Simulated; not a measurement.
# Preparing ThSiO4 (I4_1/amd) as a host crystal

Before any defect goes in: ThSiO4 (I4_1/amd) at rest, and how it screens a charge.

Method: plane-wave PAW DFT, PBEsol; relaxation of the host's cell and atoms, in the first sound run; inputs show where later runs differ.

### 1. Set-up

The structure is tetragonal, space group I4_1/amd (No. 141). The conventional cell has a = 7.142 Å, b = 7.142 Å, c = 6.336 Å, α = 90.00°, β = 90.00°, γ = 90.00°. Nearest to Th lie 8 O at 2.37 to 2.47 Å. Nearest to Si lie 4 O at 1.64 Å. Nearest to O lie 1 Si at 1.64 Å and 2 Th at 2.37 to 2.47 Å. Farther neighbours and most contacts between anions are not listed.

### 2. Host cell relaxation

Cell and atoms are relaxed together, until forces and stress fall under their thresholds.

Contents of cell/input.yaml:

```yaml
crystal:
  lattice:
    - [-3.5711228, 3.5711228, 3.167927]
    - [3.5711228, -3.5711228, 3.167927]
    - [3.5711228, 3.5711228, -3.167927]
  atoms:
    - { symbol: Th, position: [0.5, 0.5, 0.0] }
    - { symbol: Th, position: [0.25, 0.75, 0.5] }
    - { symbol: Si, position: [0.0, 0.0, 0.0] }
    - { symbol: Si, position: [0.75, 0.25, 0.5] }
    - { symbol: O, position: [0.16514533, 0.34161518, 0.17646986] }
    - { symbol: O, position: [0.73867547, 0.41514532, 0.32353014] }
    - { symbol: O, position: [0.09161518, 0.41514533, 0.67646986] }
    - { symbol: O, position: [0.16514533, 0.98867547, 0.82353014] }
    - { symbol: O, position: [0.65838482, 0.83485468, 0.82353014] }
    - { symbol: O, position: [0.58485468, 0.26132453, 0.67646986] }
    - { symbol: O, position: [0.58485467, 0.90838482, 0.32353014] }
    - { symbol: O, position: [0.01132453, 0.83485468, 0.17646986] }
basis:
  ecutwfc: 420
  xc_grid: 2
hamiltonian:
  xc: pbesol
kpoints:
  mp_grid: { grid: [6, 6, 6] }
scf:
  occupations: { method: fixed }
  max_iter: 100
relax:
  f_tol: 0.005
  max_steps: 60
  cell: {}
output:
  forces: true
  stress: true
checkpoint:
  write: "../cell.run"
  compress: false
  write_wavefunctions: false
  write_every: 100000
```

Launch:

```sh
dft run input.yaml --threads 4 --pin off --max-ram 7536MiB --backend cpu --events-out ev --progress --plain --runs-dir out
```

Numbers of over 12 decimals in the logs are rounded to 6 here.

Output:

```text
[... repeated set-up lines and file paths are left out, and long positions are rounded to six places ...]
Engine: dft, aarch64-unknown-linux-gnu
Pseudopotentials: kind: paw
Pseudopotential: Th, paw, valence charge 12, recommended cutoff 420 eV (normal), Th.paw
Pseudopotential: Si, paw, valence charge 4, recommended cutoff 420 eV (normal), Si.paw
Pseudopotential: O, paw, valence charge 6, recommended cutoff 420 eV (normal), O.paw
Functional definition: PBEsol
  exchange = pbesol_x
  correlation = pbesol_c
Crystal: 12 atoms, lattice volume = 161.601 Å³
Basis set: ecut = 420 eV, 3127 PW (Γ), exchange–correlation on 80×80×80 points (8 copies of the dense FFT grid, shifted against one another)
Bands: 52, of which v1, the nominal top of the filled ones, is band 40 counted from 1 (39 counted from 0)
Symmetry: 16 space group operations
Space group: I41/amd (ITA 141), of the structure as read, at distance tolerance 5.4e-5 Å
k-points: 30 of 216
Non-local potential: Th, projectors of the file, l = 0: 3, l = 1: 2, l = 2: 2, l = 3: 3
Non-local potential: Si, projectors of the file, l = 0: 2, l = 1: 2, l = 2: 2
Non-local potential: O, projectors of the file, l = 0: 2, l = 1: 2, l = 2: 1
PAW form: soft (Blöchl's): semilocal exchange-correlation on the pseudo side does not see the compensation charge
PAW frozen core: Th, regenerated for the run's functional, and the local potential with it (the file was generated under x = pbe(κ = 0.804, μ = 0.219515), c = pbe(β = 0.066725))
PAW frozen core: Si, regenerated for the run's functional, and the local potential with it (the file was generated under x = pbe(κ = 0.804, μ = 0.219515), c = pbe(β = 0.066725))
PAW frozen core: O, regenerated for the run's functional, and the local potential with it (the file was generated under x = pbe(κ = 0.804, μ = 0.219515), c = pbe(β = 0.066725))
PAW one-centre angular grid: Th, 590 points (default); XC on 64 Gauss nodes
PAW one-centre angular grid: Si, 110 points (default); XC on 64 Gauss nodes
PAW one-centre angular grid: O, 110 points (default); XC on 64 Gauss nodes
Initial density: superposition of atomic densities (neutral atoms: chi_scale 0, normalization atom), corrected by the library's trained network
Initial wavefunctions: pseudopotential atomic-orbital guess
Functional: x = pbesol(κ = 0.804, μ = 0.123457), c = pbesol(β = 0.046)
SCF iter   1: F=—  HF=-31862.545714 eV  |F-HF|=—  |Δ(HF+E_count)|=         —  Δρ=1.43e-2  dr2=2.84e-1  ethr=1.77e-3  ⟨swp⟩=5.1  Hψ=5558  notcnv=0  defer=267
preconditioner: auto → Resta (q_TF=auto, 2.427 Å⁻¹)  ε∞=4.9  [insulator: Δε(μ)=4.668 eV  Ē_g=12.860 eV  n_scr=42 (ndim 8)  ℏωp=25.5 eV  f_vac=0.032  ε∞_Penn≈4.9]
SCF iter   2: F=—  HF=-31862.478499 eV  |F-HF|=—  |Δ(HF+E_count)|=   6.72e-2  Δρ=2.87e-3  dr2=5.91e-3  ethr=3.55e-4  ⟨swp⟩=2.5  Hψ=2651  notcnv=0  defer=294
SCF iter   3: F=—  HF=-31862.479176 eV  |F-HF|=—  |Δ(HF+E_count)|=   6.78e-4  Δρ=1.25e-3  dr2=1.32e-3  ethr=7.39e-6  ⟨swp⟩=2.5  Hψ=2458  notcnv=0  defer=210
automatic band count: iteration 3 solves 49 bands in place of 52: the levels show a gap, and the empty bands left out lie too high to hold charge; the band table lists the bands solved (type scf.n_extra_bands for more)
SCF iter   4: F=—  HF=-31862.480171 eV  |F-HF|=—  |Δ(HF+E_count)|=   9.94e-4  Δρ=1.50e-4  dr2=3.93e-5  ethr=1.65e-6  ⟨swp⟩=2.9  Hψ=2594  notcnv=0  defer=210
SCF iter   5: F=—  HF=-31862.480291 eV  |F-HF|=—  |Δ(HF+E_count)|=   1.21e-4  Δρ=3.39e-5  dr2=2.36e-6  ethr=4.92e-8  ⟨swp⟩=2.0  Hψ=2101  notcnv=0  defer=159
SCF iter   6: F=—  HF=-31862.480293 eV  |F-HF|=—  |Δ(HF+E_count)|=   1.56e-6  Δρ=1.01e-5  dr2=2.33e-7  ethr=2.94e-9  ⟨swp⟩=2.8  Hψ=2493  notcnv=0  defer=156
SCF iter   7: F=-31862.480293 eV  HF=-31862.480293 eV  |F-HF|=8.32e-9  |Δ(HF+E_count)|=   2.38e-7  Δρ=2.18e-6  dr2=9.92e-9  ethr=1.25e-10  ⟨swp⟩=4.0  Hψ=5138  notcnv=0
SCF 1 converged in 7 iterations: F = -31862.480293 eV  dr2 = 9.92e-9
  greatest PAW one-centre occupation: 0.980 electrons in one spin orbital (limit 2), on the Th atom at site 1 (counted from 0), in its partial waves of l = 0
relax step   1: F+E_penalty+E_count = -31862.48029314 eV  Δ(F+E_penalty+E_count) = +0.000e0 eV  max|allowed force component| = 3.109e-1 eV/Å  Δτ_max = 0.0000 Å  P = -1.208 GPa  Ω = 161.601 Å³  (7 SCF iters, dr2 threshold 1.00e-7 eV, accepted)
[... the SCF cycles and remarks between the steps are left out from here to the last step ...]
relax step   2: F+E_penalty+E_count = -31862.43824629 eV  Δ(F+E_penalty+E_count) = +4.205e-2 eV  max|allowed force component| = 2.775e-1 eV/Å  Δτ_max = 0.0247 Å  P = +5.252 GPa  Ω = 156.033 Å³  energy of the carried Pulay correction = +2.145e-2 eV  (6 SCF iters, dr2 threshold 1.20e-6 eV, rejected (line search))
relax step   3: F+E_penalty+E_count = -31862.51162248 eV  Δ(F+E_penalty+E_count) = -3.133e-2 eV  max|allowed force component| = 6.713e-2 eV/Å  Δτ_max = 0.0100 Å  P = +0.306 GPa  Ω = 160.037 Å³  energy of the carried Pulay correction = +5.951e-3 eV  (9 SCF iters, accepted)
relax step   4: F+E_penalty+E_count = -31862.51188748 eV  Δ(F+E_penalty+E_count) = -2.650e-4 eV  max|allowed force component| = 5.478e-3 eV/Å  Δτ_max = 0.0031 Å  P = +0.012 GPa  Ω = 160.203 Å³  energy of the carried Pulay correction = +5.315e-3 eV  (5 SCF iters, dr2 threshold 4.68e-7 eV, accepted)
relax step   5: F+E_penalty+E_count = -31862.51188861 eV  Δ(F+E_penalty+E_count) = -1.124e-6 eV  max|allowed force component| = 5.732e-4 eV/Å  Δτ_max = 0.0007 Å  P = -0.006 GPa  Ω = 160.211 Å³  energy of the carried Pulay correction = +5.283e-3 eV  (5 SCF iters, dr2 threshold 8.22e-9 eV, accepted)
relax step   6: F+E_penalty+E_count = -31862.50693202 eV  Δ(F+E_penalty+E_count) = +4.957e-3 eV  max|allowed force component| = 8.042e-4 eV/Å  Δτ_max = 0.0000 Å  P = -0.059 GPa  Ω = 160.211 Å³  stress off target by 9.50e-2 GPa  SCF on the basis re-selected at this cell (its energy is not comparable with the rows above)  (5 SCF iters)
relax step   7: F+E_penalty+E_count = -31862.50711231 eV  Δ(F+E_penalty+E_count) = -1.803e-4 eV  max|allowed force component| = 4.467e-4 eV/Å  Δτ_max = 0.0001 Å  P = -0.001 GPa  Ω = 160.166 Å³  energy of the carried Pulay correction = +1.690e-4 eV  (4 SCF iters, dr2 threshold 2.26e-8 eV, accepted)
iter 1 solved again at ethr=3.40e-7 eV; its pass at ethr=3.10e-3 eV (dr2=2.72e-4 eV) is discarded
SCF iter   1: F=—  HF=-31862.506921 eV  |F-HF|=—  |Δ(HF+E_count)|=         —  Δρ=3.82e-6  dr2=3.20e-8  ethr=3.40e-7  ⟨swp⟩=3.2  Hψ=9891  notcnv=0  defer=300
eigensolver tolerance schedule: the retry pair's looser diagonalisation over-reported the residual by 8506.41 of it (diagonalisation noise at 13.82 of the residual, at the tolerance the schedule requests for it); [...]
SCF iter   2: F=—  HF=-31862.507022 eV  |F-HF|=—  |Δ(HF+E_count)|=   1.02e-4  Δρ=2.43e-6  dr2=1.07e-8  ethr=3.99e-11  ⟨swp⟩=3.9  Hψ=3530  notcnv=0  defer=291
SCF iter   3: F=—  HF=-31862.507022 eV  |F-HF|=—  |Δ(HF+E_count)|=   1.50e-9  Δρ=1.27e-6  dr2=4.13e-9  ethr=1.34e-11  ⟨swp⟩=2.2  Hψ=2016  notcnv=0  defer=291
SCF iter   4: F=—  HF=-31862.507022 eV  |F-HF|=—  |Δ(HF+E_count)|=   2.11e-9  Δρ=9.43e-7  dr2=1.19e-9  ethr=5.16e-12  ⟨swp⟩=2.0  Hψ=2355  notcnv=0  defer=291
SCF iter   5: F=—  HF=-31862.507022 eV  |F-HF|=—  |Δ(HF+E_count)|=  4.37e-11  Δρ=3.40e-7  dr2=2.07e-10  ethr=1.48e-12  ⟨swp⟩=2.0  Hψ=2155  notcnv=0  defer=291
SCF iter   6: F=-31862.507022 eV  HF=-31862.507022 eV  |F-HF|=2.18e-11  |Δ(HF+E_count)|=  1.46e-11  Δρ=5.97e-8  dr2=7.49e-12  ethr=1.00e-12  ⟨swp⟩=4.0  Hψ=4838  notcnv=0
SCF 8 converged in 6 iterations: F = -31862.507022 eV  dr2 = 7.49e-12
relax step   8: F+E_penalty+E_count = -31862.50702228 eV  Δ(F+E_penalty+E_count) = +9.003e-5 eV  max|allowed force component| = 4.337e-4 eV/Å  Δτ_max = 0.0000 Å  P = -0.002 GPa  Ω = 160.166 Å³  stress off target by 6.00e-3 GPa  SCF on the basis re-selected at this cell (its energy is not comparable with the rows above)  (6 SCF iters)
basis re-selected at this cell: Δ(F+E_penalty+E_count) = +9.003e-5 eV, ΔP = -0.001 GPa vs the last step (what re-selecting the basis moved, of the pressure what is left beyond the Pulay correction that the steps carried, after the strain that the cell walked [...]
SCF converged after 6 iterations
Free energy (F): -31862.507022 eV
Harris-Foulkes:  -31862.507022 eV  (|F-HF|=2.18e-11)
Internal energy: -31862.507022 eV  (E = F + TS)
E sigma→0 (E₀):  -31862.507022 eV
Fermi energy:    7.635063 eV
--- Per-component energies (eV) ---
  E_band       = -97.818030
  E_kinetic    = 1960.038342
  E_local      = -3870.049775  (includes V_loc(G=0)·N_el)
  E_nonlocal   = 751.463187
  E_hartree    = 1328.572576
  E_xc         = -1473.450327
  E_vxc        = -1208.733497  (∫ρ·V_xc dr)
  E_paw        = -25965.714873  (= ΣΔE_a)
  E_vpaw       = -387.701159  (= ΣTr[D̂ρ^β])
  E_aug_tail   = 0.019755  (compensation charges beyond the density's cutoff)
  E_ewald      = -4594.005990
  E_core_change = 0.620082  (= ΣΔE_core)
  E_smearing   = -0.000000  (= −TS)
  E_closure    = 0.000000  (closes the sum)
  Σ components = -31862.507022   (vs F -31862.507022, Δ=0.00e0)
--- Forces (eV/Å), atoms counted from 1 ---
  atom   1  Th    -0.00000000     0.00000000     0.00000000
  atom   2  Th     0.00000000     0.00000000    -0.00000000
  atom   3  Si     0.00000000     0.00000000     0.00000000
  atom   4  Si    -0.00000000     0.00000000    -0.00000000
  atom   5  O     -0.00043365    -0.00000000     0.00004306
  atom   6  O      0.00000000     0.00043365     0.00004306
  atom   7  O      0.00000000    -0.00043365     0.00004306
  atom   8  O      0.00043365     0.00000000     0.00004306
  atom   9  O     -0.00000000     0.00043365    -0.00004306
  atom  10  O     -0.00043365    -0.00000000    -0.00004306
  atom  11  O      0.00043365     0.00000000    -0.00004306
  atom  12  O      0.00000000    -0.00043365    -0.00004306
  max |Σ_I F_I| component: 2.06e-18 eV/Å
--- Stress (GPa, compression-positive) ---
        0.000610       0.000000       0.000000
        0.000000       0.000610      -0.000000
        0.000000      -0.000000      -0.005999
  P = ⅓ Tr σ = -0.0016 GPa (-0.016 kbar)
--- Relaxed structure (6 steps of the walk, 5 accepted, 2 SCFs on fresh bases) ---
  F+E_penalty+E_count = -31862.50702228 eV   max|allowed force component| = 4.337e-4 eV/Å   (the final SCF, on the basis selected at the relaxed cell)
  cell:  # Å, volume = 160.1660 Å³
    - [-3.564877, 3.564877, 3.150803]
    - [3.564877, -3.564877, 3.150803]
    - [3.564877, 3.564877, -3.150803]
  atoms:
    - { symbol: Th, position: [0.5, 0.500000, 0.0] }
    - { symbol: Th, position: [0.250000, 0.750000, 0.500000] }
    - { symbol: Si, position: [2.641195595890235e-17, -1.514837434409021e-17, 0.0] }
    - { symbol: Si, position: [0.75, 0.250000, 0.500000] }
    - { symbol: O, position: [0.166910, 0.344141, 0.177230] }
    - { symbol: O, position: [0.739680, 0.416910, 0.322770] }
    - { symbol: O, position: [0.094141, 0.416910, 0.677230] }
    - { symbol: O, position: [0.166910, 0.989680, 0.822770] }
    - { symbol: O, position: [0.655859, 0.833090, 0.822770] }
    - { symbol: O, position: [0.583090, 0.260320, 0.677230] }
    - { symbol: O, position: [0.583090, 0.905859, 0.322770] }
    - { symbol: O, position: [0.010320, 0.833090, 0.177230] }
```

Run time: 22 s. Hardware: 4 threads of Arm Neoverse V2, shared host; peak memory 0.81 GiB; 85 s of CPU time.

Relaxation path:

```csv
step,energy less that of the first step (eV),largest force component (eV/Å),pressure (GPa),volume (Å³)
1,0.0000,0.3109,-1.21,161.60
2,0.0420,0.2775,5.25,156.03
3,-0.0313,0.0671,0.31,160.04
4,-0.0316,0.0055,0.01,160.20
5,-0.0316,0.0006,-0.01,160.21
6,-0.0266,0.0008,-0.06,160.21
7,-0.0268,0.0004,0.00,160.17
8*,-0.0267,0.0004,0.00,160.17
```

Relaxation steps marked * repeat the geometry before them on a plane-wave basis chosen anew for their cell, so energy and pressure can jump there. The log counts 2 steps on a newly chosen plane-wave basis, not all of them marked here; energy and pressure can jump at such steps. Relaxation step 2 was tried and not accepted.

The run keeps the 16 symmetry operations that it works with, so distortions that break them were not tested.

```csv
"conventional cell, symmetrised",before,after,change
a (Å),7.142,7.130,-0.2 %
b (Å),7.142,7.130,-0.2 %
c (Å),6.336,6.302,-0.5 %
volume (Å³/atom),13.47,13.35,-0.9 %
```

The atoms that moved most (Å, as changes of fractional coordinates times the final cell):

```csv
atom,dx,dy,dz,length
O9,0.000,-0.005,-0.011,0.012
O11,-0.005,0.000,-0.011,0.012
O10,0.005,0.000,-0.011,0.012
O12,0.000,0.005,-0.011,0.012
O6,0.000,-0.005,0.011,0.012
O7,0.000,0.005,0.011,0.012
O5,0.005,0.000,0.011,0.012
O8,-0.005,0.000,0.011,0.012
```

This step gave:

- pressure: -0.001593 GPa

The relaxation ends with a largest force component of 4.3e-4 eV/Å and a pressure of 0.00 GPa.

(Part 1 of 2 ends here.)

[Logs are printed without paths, hosts, clocks, repeated set-up lines and the standing remarks that a program may print on its own settings, such as how far it seeks lower states.]

[Hosts, paths, dates, database ids (printed as entryN), source tags and the programs' standing remarks are cut or masked in the printed files.]

[Runs of the host that timed out are not shown.]

[For some hosts the program warned that the k-mesh of the response run may be too coarse for force constants and the static dielectric constant; such warnings are not always shown.]
